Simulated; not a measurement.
# Sb_C (−1) in a 54-atom cell of SiC (F-43m), part 2 of 2

Wanted: the geometry of Sb_C at charge −1 in SiC (F-43m), and the states that it brings. We take a cell of 54 host atoms with 1 C taken out and 1 Sb put in.

Plane-wave PAW DFT, r2SCAN; relaxation and single points of a defect supercell at fixed charge in a uniform background.

So far: The starting structure; Geometry, r2SCAN.

## Step 3: Single point on the relaxed structure

Level of this step: plane-wave PAW DFT, r2SCAN; single point of a charged defect supercell on the structure relaxed with r2SCAN; PAW set soft_1.

This run also reports how far each state near the gap is spread.

qm1.point/input.yaml reads:

```yaml
crystal:
  checkpoint: "../qm1.relax.run"
  host: checkpoint
total_charge: -1
basis:
  ecutwfc: 500
  xc_grid: 2
hamiltonian:
  xc: r2scan
  pseudopotentials: { kind: paw, paw: { folder: soft_1 } }
kpoints:
  mp_grid: { grid: [2, 2, 2], shift: [0.5, 0.5, 0.5] }
scf:
  occupations: { method: fixed }
  max_iter: 80
output:
  forces: true
  eigenvalues: true
  charged_corrections:
    epsilon: 7.06
    static_epsilon: 10.43
    defect_position: [0.416667, 0.416667, 0.416667]
  eigenstates: { localisation: true }
  populations: true
  band_densities: [{ bands: [v1, v1] }, { bands: [c1, c1] }]
  write_density: true
  write_potential: true
  volumetric_format: npy
checkpoint:
  read: "../qm1.relax.run"
  write: "../qm1.point.run"
  compress: false
  write_wavefunctions: false
  write_every: 100000
```

Launch:

```console
$ dft run input.yaml --threads 4 --pin off --max-ram 7536MiB --backend cpu --events-out ev --progress --plain --runs-dir out
```

Numbers of over 12 decimals in the logs are rounded to 6 here.

What it wrote:

```text
[...]
crystal.checkpoint: the structure is that of <dir>, a `relax` run, at its step 7: its result, under r2scan at a charge of -1 e; 54 atoms read, 0 with a starting moment; crystal.structure_sha256 for this input is
[...]
Crystal: 54 atoms, lattice volume = 558.142 Å³
Basis set: ecut = 500 eV, 14163 PW (Γ), exchange–correlation on 144×144×144 points (8 copies of the dense FFT grid, shifted against one another)
Bands: 168, of which v1, the nominal top of the filled ones, is band 114 counted from 1 (113 counted from 0)
Symmetry: 1 space group operations
[...]
k-points: 4 of 8 (time reversal used)
[...]
SCF iter   1: F=—  HF=-30292.844506 eV  |F-HF|=—  |Δ(HF+E_count)|=         —  Δρ=1.21e-6  dr2=7.33e-9  dr2_τ=3.07e-10  ethr=1.02e-11  ⟨swp⟩=3.0  Hψ=1583  notcnv=0
[...]
SCF iter   2: F=-30292.844506 eV  HF=-30292.844506 eV  |F-HF|=1.94e-9  |Δ(HF+E_count)|=   3.08e-9  Δρ=7.74e-7  dr2=2.82e-9  dr2_τ=4.61e-11  ethr=3.21e-12  ⟨swp⟩=7.0  Hψ=3272  notcnv=0
SCF 1 converged in 2 iterations: F = -30292.844506 eV  dr2 = 2.82e-9
[...]
SCF converged after 2 iterations
Free energy (F): -30292.844506 eV
[...]
Internal energy: -30292.844506 eV  (E = F + TS)
E sigma→0 (E₀):  -30292.844506 eV
Fermi energy:    12.117726 eV
[...]
--- Forces (eV/Å), atoms counted from 1 ---
  atom   1  Si    -0.00249181    -0.00411505    -0.00368641
  atom   2  C     -0.00052065     0.00113110    -0.00048406
  [... 13 atoms left out ...]
  atom  16  C     -0.00724898     0.00608886    -0.00527088
  [... 10 atoms left out ...]
  atom  27  Si     0.00269184     0.00191662     0.00165176
  atom  28  Sb    -0.00544964    -0.00660949    -0.00890780
  atom  29  Si    -0.00242723    -0.00526841    -0.00140679
  atom  30  C      0.00763475     0.00749247     0.00125583
  [... 1 atom left out ...]
  atom  32  C     -0.00412114     0.00781421    -0.00738483
  atom  33  Si    -0.00301680    -0.00487278     0.00388847
  atom  34  C      0.00685821     0.00368594     0.00786898
  [... 10 atoms left out ...]
  atom  45  Si    -0.00553148     0.00114601    -0.00147123
  atom  46  C      0.00297868     0.00615138     0.00811117
  [... 8 atoms left out ...]
  max |Σ_I F_I| component: 3.19e-3 eV/Å
--- Charged-cell corrections in eV (Makov–Payne, q = -1.000 e, ε = 7.060 of the electrons, 10.430 with the ions) ---
[...]
E_corr1          = +0.357746  (monopole, q²α_M/2εL)
  F Makov-Payne    = n/a  (the rows are of the electrons' constant alone; dft place-levels tells what screens the charge)
[...]
--- Band table (eV) ---
[...]
[... further k-points left out ...]
--- Löwdin populations: 54 sites ---
  site symbol       q [e]
     0     Si      2.9733
     1      C      4.9935
  [... 13 atoms left out ...]
    15      C      4.9901
  [... 10 atoms left out ...]
    26     Si      3.2281
    27     Sb     14.6719
    28     Si      3.2185
    29      C      4.9940
  [... 1 atom left out ...]
    31      C      4.9900
    32     Si      3.2185
    33      C      4.9939
  [... 10 atoms left out ...]
    44     Si      3.2185
    45      C      4.9940
  [... 8 atoms left out ...]
  spilling = 0.011102 (of n_electrons = 228.000000)
--- Band densities, each state counted as filled ---
  window                                       electrons  max residual (eV)  cut levels
  bands: [v1, v1]                               2.000000             2.8e-9           0
  bands: [c1, c1]                               2.000000             2.4e-5           1
```

It took 27 s on 4 threads of Intel Xeon Platinum 8259CL at 2.50GHz (Skylake/Cascade Lake), shared host; peak memory 2.5 GiB; 1.7 min of CPU time.

From eigenstates.tsv, first k-point; energies on the run's zero. The participation number counts the atoms that a state is spread over, of 54; bands count from 0.

```tsv
spin	band	energy (eV)	occupation	participation	largest share on	share
both	108	9.469	2.00	30.4	C38	0.05
both	109	9.469	2.00	30.4	C36	0.05
both	110	9.971	2.00	11.2	Sb28	0.21
both	111	10.501	2.00	11.6	Sb28	0.20
both	112	10.502	2.00	11.6	Sb28	0.20
both	113	12.118	2.00	37.7	Si27	0.08
both	114	12.498	0.00	43.6	Si29	0.05
both	115	12.499	0.00	43.6	Si3	0.05
both	116	13.170	0.00	43.3	Si27	0.05
both	117	13.367	0.00	46.2	Si29	0.04
both	118	13.367	0.00	46.2	Si45	0.04
```

Under r2SCAN at the first k-point of a 2×2×2 shifted mesh, the highest filled state is spread over 38 of 54 atoms, and the lowest empty one, 0.38 eV above it, is spread over 44 of 54 atoms.

Löwdin populations of the atoms near the centre, and their excess over far atoms of the same element, which can also hold differences between inequivalent host sites (the log counts sites from 0):

```tsv
atom	distance from the centre (Å)	electrons	excess
Sb28	0.04	14.672	-
Si33	2.28	3.219	0.250
Si29	2.28	3.218	0.250
Si45	2.28	3.218	0.250
Si27	2.34	3.228	0.259
C34	3.14	4.994	0.007
C16	3.14	4.990	0.004
C30	3.14	4.994	0.008
```

Smooth density of the highest filled band in the ac plane at fractional y = 0.417, through the centre, with atoms of C and Sb within 0.45 Å of it.

Values in units of 1e-2 Å⁻³, 13 rows by 16 columns, each cell a mean:
```
 0.6  0.2  0.1  0.4  0.5  0.3  0.1  0.1  0.2  0.5  0.6  0.2  0.1  0.1  0.1  0.5
 0.2  0.1  0.1  0.2  0.2  0.2  0.3  0.1  0.1  0.2  0.2  0.1  0.1  0.1  0.0  0.1
 0.3  0.5  0.2  0.1  0.1  0.4  0.9  0.5  0.1  0.1  0.2  0.4  0.6  0.2  0.1  0.1
 0.2  0.5  0.7  0.3  0.2  0.4  0.8  0.4  0.2  0.2  0.1  0.3  0.5  0.3  0.1  0.2
 0.5  0.1  0.2  0.3  0.3  0.2  0.2  0.1  0.2  0.6  0.7  0.2  0.2  0.2  0.3  0.7
 0.5  0.2  0.1  0.1  0.1  0.2  0.2  0.1  0.1  0.3  0.5  0.2  0.1  0.1  0.2  0.5
 0.3  0.3  0.2  0.1  0.2  0.4  0.3  0.4  0.2  0.1  0.1  0.2  0.3  0.1  0.1  0.1
 0.5  1.2  1.2  0.2  0.2  0.5 -0.2  0.1  0.4  0.1  0.2  0.7  0.9  0.6  0.1  0.1
 0.3  0.5  0.7  0.4  0.2  0.4  0.5  0.4  0.3  0.1  0.2  0.4  0.5  0.3  0.2  0.3
 0.4  0.1  0.2  0.2  0.3  0.3  0.2  0.2  0.1  0.1  0.3  0.2  0.1  0.1  0.2  0.5
 0.6  0.4  0.2  0.3  0.2  0.5  0.7  0.2  0.1  0.1  0.3  0.5  0.2  0.2  0.2  0.3
 0.6  1.0  0.5  0.2  0.1  0.6  1.5  0.6  0.1  0.1  0.1  0.6  0.6  0.2  0.1  0.2
 0.9  0.8  0.7  0.5  0.3  0.3  0.6  0.4  0.3  0.5  0.4  0.2  0.3  0.3  0.2  0.6
```
Columns run along a (9.2 Å), rows up along c (9.2 Å). Atoms in or near the plane, at fractional coordinates: C at (0.08, 0.08), C at (0.07, 0.42), C at (0.08, 0.76), C at (0.42, 0.07), Sb at (0.42, 0.42), C at (0.42, 0.76), C at (0.76, 0.08), C at (0.76, 0.42), C at (0.75, 0.75).

Smooth density of the lowest empty band in the ac plane at fractional y = 0.417, through the centre, with atoms of C and Sb within 0.45 Å of it.

Ten steps, logarithmic in the rise over the least value, from '0' (0.04 × 1e-2 Å⁻³) to '9' (2.80 × 1e-2 Å⁻³), each cell a mean:
```
77532456653345566654443367
66532234552112345444432135
55433323453000112222333213
45423433566301112343223333
56752333578532223566422334
66775322578643333466642344
56777544468754454346653244
55566555556654455424653345
65433235554443346643332256
66532014555432235554321246
65433234566543223444321145
65322345555654322344310135
66543246645665433565420014
67887435666766544577653113
57998645676655654578876434
56788765677655565556776555
64445566566665555543444456
65443335654555434553233346
65445533665333301454233335
67535543688522211466323323
67753443699742332578632322
67875444589842444467763455
78777655467765565456665567
77666666556676666555554577
```
Columns run along a (9.2 Å), rows up along c (9.2 Å). Atoms in or near the plane, at fractional coordinates: C at (0.08, 0.08), C at (0.07, 0.42), C at (0.08, 0.76), C at (0.42, 0.07), Sb at (0.42, 0.42), C at (0.42, 0.76), C at (0.76, 0.08), C at (0.76, 0.42), C at (0.75, 0.75).

Valence density in the ac plane at fractional y = 0.417, through the centre, with atoms of C and Sb within 0.45 Å of it. It is the smooth field of the valence electrons, not physical close to the nuclei.

Ten steps, logarithmic in the rise over the least value, from '_' (0 e/Å³) to '@' (12 e/Å³), each cell a mean:
```
::::------::::::..::----------::..::::----------::..
::::..........::::::::::......::::::::::........::::
----::..____..::------::______..::----::..______::--
====--::..____::--====--::______::======::..____..--
++++++==::....::--++++++--::__..::==++++==--..__..--
==++++++==::::::--++++++++--::..::==++++++==--..::--
==++++++==--::::--==++++++==--::::--++++++++==--::::
--========--::::::--========--::::::--========--::::
::::::::::::::::::::::::::::::::..::::--------::::..
::::..........::----::..........::::::::........::::
----::______..::------::______..::----::..______..--
====--::____..::==++++==::______::--====--..____..--
++++++--::__..::++##%%##++::..__::==++++==--......--
++++++++--::..::++%%@@@@##==::..::--++++++==--::::--
==++++++==--::::--**@@@@%%++--::::--==++++++==--::--
--========--::::--==**####++----::::--========--::::
::::--------::::::----====------::::::--------::::..
::::::......::::::::::::::::::::::::::::::......::::
----::..____..::----::..______..::::--::::..____..::
====--::____..::--====::..______::--====--..____..--
==++++==::....::--++++==--..____::--++++==--..__..--
==++++++==::..::--++++++==--::..::==++++++==--....--
==++++++++--::::--==++++++==--::::--++++++++==--::::
--========----::::--==++++==--::::::--==++++==--::::
```
Columns run along a (9.2 Å), rows up along c (9.2 Å). Atoms in or near the plane, at fractional coordinates: C at (0.08, 0.08), C at (0.07, 0.42), C at (0.08, 0.76), C at (0.42, 0.07), Sb at (0.42, 0.42), C at (0.42, 0.76), C at (0.76, 0.08), C at (0.76, 0.42), C at (0.75, 0.75).

From the caveats of place-levels on the r2SCAN run of this state at a 2×2×2 shifted mesh, each cut to its opening words:

- charge −1: it parts from the run at its places by a charge that spreads by about 2.6 Å along one vector (1.3 Å or more is wide), by its potential at epsilon 7.06, taken [...]
- charge −1: a band-filling correction moves a carrier to the host's band edge, which changes its energy by -0.483 eV
- charge −1: its alignment with the host at atomic sites is doubtful: the mean over the far sites moves by +0.0923 eV from their farther parts to their nearer, more than [...]

## Step 4: Results

```json
{"charge": "−1", "total moment": "none, the run has no spin polarisation", "energy gained in the first finished relaxation of this state as set up": "16.20 eV, from the randomly displaced start", "largest displacement from the ideal sites": "0.45 Å", "neighbours of Sb28": "Si 2.29, Si 2.29, Si 2.29, Si 2.30, C 3.12, C 3.12, C 3.12, C 3.14, C 3.14, C 3.14, C 3.14, C 3.14, C 3.14, C 3.17 Å", "move of Sb28 off its site": "0.03 Å", "highest filled state at the first k-point": "spread over 38 of 54 atoms", "lowest empty state at the first k-point": "0.38 eV above it, spread over 44 of 54 atoms"}
```

At charge −1 the cell relaxes by 16.20 eV from its start (a figure that depends in part on that start) in its first finished relaxation; after the last one (r2SCAN) atoms stand up to 0.45 Å from the ideal sites; at the first k-point the highest filled state is spread over 38 of 54 atoms and the lowest empty one lies 0.38 eV above it. place-levels (r2SCAN) holds charge −1 at 0 μB (lowest) and 2 μB (0.70 eV over the lowest), and puts (0/−1) at 1.77 eV (with band filling) (no change of the lowest state) above the valence top, with a gap of 1.71 eV. The energy fell by 16.203 eV from the randomly displaced start; against the sites as typed, Si27 ends farthest off, by 0.45 Å, once the mean shift is taken out. Against a neutral run at the same places, place-levels reads the difference in charge as wide (2.60 Å where it is widest against the cell, wide from 1.31 Å); the carrier so read can be that of either run. Under r2SCAN at a 2×2×2 shifted mesh, the place-levels run that reads this state adds a band-filling term of -0.48 eV, which it does where it finds carriers beyond a band edge of the host. What this leaves open: r2SCAN makes the gap too small and tends to spread out bound carriers; spin–orbit coupling, which can matter with heavy atoms, is left out.

[Logs are printed without paths, hosts, clocks, repeated set-up lines and the standing remarks that a program may print on its own settings, such as how far it seeks lower states.]

[Hosts, paths, dates, database ids (printed as entryN), source tags and the programs' standing remarks are cut or masked in the printed files.]

[A defect's name tells the site on which it was built; relaxed atoms can leave that site.]

[For some hosts the program warned that the k-mesh of the response run may be too coarse for force constants and the static dielectric constant; such warnings are not shown here.]
